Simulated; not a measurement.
# B (R-3m): H_i (antibonding, by B), q = +1, part 2 of 2

One charge state (+1) of a hydrogen interstitial in B (R-3m), run in a cell of 96 host atoms with 1 H put in.

Plane-wave PAW DFT, PBEsol; relaxation and single points of a defect supercell at fixed charge in a uniform background.

So far: The structure; Relaxing the atoms, PBEsol.

## (2) Relaxing the atoms, PBEsol (continued)

Level of this step: plane-wave PAW DFT, PBEsol; relaxation of all atoms of a defect supercell at fixed charge in a uniform background; PAW set soft_1.

Step by step:

```
step  energy less that of the first step (eV)  largest force component (eV/Å)
   1                                   0.0000                          3.5036
   2                                  -2.2481                          1.6463
   3                                  -3.2950                          0.8246
   4                                  -3.4565                          0.6978
   5                                  -3.6061                          0.6290
   6                                  -3.7533                          0.6740
   7                                  -3.9603                          0.7577
   8                                  -4.1376                          0.8469
   9                                  -4.1977                          0.5933
  10                                  -4.1992                          0.5259
  11                                  -4.2130                          0.1190
  12                                  -4.2185                          0.0406
  13                                  -4.2193                          0.0146
```

The atoms that moved most (Å, from the sites as typed, ahead of the random displacement, the mean shift of all atoms taken out):

```
atom      dx      dy      dz  length
 H97   0.268   0.393   1.213   1.303
 B54  -0.015   0.035  -0.100   0.107
 B26  -0.013  -0.042   0.075   0.086
 B81  -0.028   0.027  -0.064   0.075
 B89  -0.011   0.043  -0.043   0.062
 B83  -0.028  -0.036   0.039   0.060
 B87  -0.011  -0.050   0.018   0.055
 B60  -0.019  -0.009  -0.050   0.054
```

The largest force component ends at 0.0146 eV/Å, within the tolerance of 0.02 eV/Å. The energy fell by 4.22 eV, counted from the randomly displaced start.

Neighbours of H97 at the end:

```csv
atom,distance (Å)
B54,1.265
B26,1.266
B81,2.016
B83,2.021
B87,2.090
B89,2.109
B52,2.503
B25,2.529
B60,2.577
```

Among the atoms that came to bonding distance: B26–H97 1.27 Å (from 2.27).

## (3) Single point

The relaxed structure is kept and the sampling changed to a 2×2×2 shifted mesh. This run also reports how far each state near the gap is spread.

The sampling is now a 2×2×2 shifted mesh.

qp1.point/input.yaml reads:

```yaml
crystal:
  checkpoint: "../qp1.relax.run"
  host: checkpoint
total_charge: 1
basis:
  ecutwfc: 420
  xc_grid: 2
hamiltonian:
  xc: pbesol
  pseudopotentials: { kind: paw, paw: { folder: soft_1 }, xc_functional: pbe }
kpoints:
  mp_grid: { grid: [2, 2, 2], shift: [0.5, 0.5, 0.5] }
scf:
  occupations: { method: fermi_dirac, width: 0.01 }
  max_iter: 60
output:
  forces: true
  eigenvalues: true
  charged_corrections:
    epsilon: [10.4, 10.4, 7.74]
    static_epsilon: [10.58, 10.58, 7.78]
    defect_position: [0.809338, 0.54359, 0.249125]
  eigenstates: { localisation: true }
  populations: true
  band_densities: [{ bands: [v1, v1] }, { bands: [c1, c1] }]
  write_density: true
  write_potential: true
  volumetric_format: npy
  elf: true
checkpoint:
  read: "../qp1.relax.run"
  write: "../qp1.point.run"
  compress: false
  write_wavefunctions: false
  write_every: 100000
```

The run is started by

```console
$ dft run input.yaml --threads 4 --pin off --max-ram 7536MiB --backend cpu --events-out ev --progress --plain --runs-dir out
```

Numbers of over 12 decimals in the logs are rounded to 6 here.

Log:

```text
Error: inconsistent input (output.charged_corrections.static_epsilon): in a host of one element the moves of its sublattices along the charge's field cancel in the sum by which one of two constants is taken: a run that moves no atom types one constant, with [...]
```

Run time: 0.13 s. Hardware: 4 threads of Arm Neoverse V1, shared host; peak memory 0.098 GiB.

The input was rejected at the start.

The program's message: “Error: inconsistent input (output.charged_corrections.static_epsilon): in a host of one element the moves of its sublattices along the charge's field cancel in the sum by which one of two constants is …”

## (4) Summary of results

* charge: +1
* total moment: none, the run has no spin polarisation
* energy gained in the first finished relaxation of this state as set up: 4.22 eV, from the start as set up
* largest displacement from the places given at the start: 1.30 Å
* neighbours of H97: B 1.27, B 1.27, B 2.02, B 2.02, B 2.09, B 2.11 Å

In words: At charge +1 the cell relaxes by 4.22 eV from its start (a figure that depends in part on that start) in its first finished relaxation; after the last one (PBEsol) atoms stand up to 1.30 Å from the places given at the start. The energy fell by 4.219 eV from the randomly displaced start; against the sites as typed, H97 ends farthest off, by 1.30 Å, once the mean shift is taken out. H97 ends 1.30 Å from where it was put, so the defect's name tells the start alone. The character of the states at the filling edge was not obtained, because no run with that analysis finished for this charge. Limits: one k-point off the zone centre stands for the whole zone; PBEsol makes the gap too small and tends to spread out bound carriers.

[Logs are printed without paths, hosts, clocks, repeated set-up lines and the standing remarks that a program may print on its own settings, such as how far it seeks lower states.]

[Hosts, paths, dates, database ids (printed as entryN), source tags and the programs' standing remarks are cut or masked in the printed files.]

[A defect's name tells the site on which it was built; relaxed atoms can leave that site.]

[For some hosts the program warned that the k-mesh of the response run may be too coarse for force constants and the static dielectric constant; such warnings are not shown here.]
